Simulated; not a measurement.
# TiB2 (P6/mmm): free strain along c against strain, fitted and tested on a withheld row

System: TiB2 (P6/mmm), 2 B and 1 Ti in the cell. From the study “TiB2 (P6/mmm) under biaxial strain in the (0001) plane, that of a and b”.

Method: DFT PBEsol, scalar-relativistic, plane waves, PAW; PAW set soft_1. Settings shared by all rows: cutoff 420 eV. The PAW files were made for PBE; the program adapts parts of them to the functional of the run, but their partial waves stay those of PBE, an approximation that was not tested in this session. Only the zone centre was solved, so an instability at another wavevector cannot show here.

Stress is positive in compression; energies are extrapolated to zero smearing, and E0 is that at rest; the edges not held and the atoms are relaxed in each cell; all runs use 15×15×16 k points and Methfessel-Paxton smearing of 0.2 eV.

Computed values, one withheld:

```tsv
strain (%)	free strain along c (%)
-4	1.943
-3	?
-2	0.947
-1	0.466
0	0.000
1	-0.453
2	-0.890
3	-1.312
4	-1.731
```

**Question.** Fit the rows given and predict the free strain along c at strain = -3 %.

**Law.** A free edge answers a strain in proportion at first, so a cubic holds the ratio and its change. In symbols, y = c0 + c1 x + c2 x² + c3 x³, both in %, with free strain along c in %.

**Fit.** Least squares on 8 rows gives c0 = 9.8542e-4, c1 = -0.45857, c2 = 0.006641 and c3 = -3.2562e-5.

```tsv
strain (%)	computed	fit	computed − fit
-4	1.943	1.9436	-0.0006
-2	0.947	0.9449	0.0021
-1	0.466	0.4662	-0.0002
0	0.000	0.0010	-0.0010
1	-0.453	-0.4510	-0.0020
2	-0.890	-0.8899	-0.0001
3	-1.312	-1.3158	0.0038
4	-1.731	-1.7291	-0.0019
```

At zero strain the ratio is −c1 = 0.459, the biaxial relaxation ratio of this plane.

**Prediction.** At strain = -3 % the law predicts 1.4373 %. The computed value is 1.443 %, 0.0057 above the prediction (0.4 % of it). The row lies between fitted rows, so this is an interpolation. The miss is 3 times the rms residual of the fit, 0.0019.

Measured cost of this study's runs, whether or not they are used above (PBEsol, TiB2, 3 atoms, cutoff 420 eV), all on 4 threads of Intel Xeon at 2.50GHz (Skylake/Cascade Lake), shared host:

| run | k-mesh | runs | wall time |
| --- | --- | --- | --- |
| cell relaxation | 15×15×14 | 1 | 24 s |
| cell relaxation | 15×15×16 | 9 | 14 to 23 s each |
| DFPT phonons | 15×15×16 | 9 | 51 to 75 s each |

[Logs are printed without paths, hosts, clocks, repeated set-up lines and the standing remarks that a program may print on its own settings, such as how far it seeks lower states.]

[Hosts, paths, dates, database ids (printed as entryN), source tags and the programs' standing remarks are cut or masked in the printed files.]
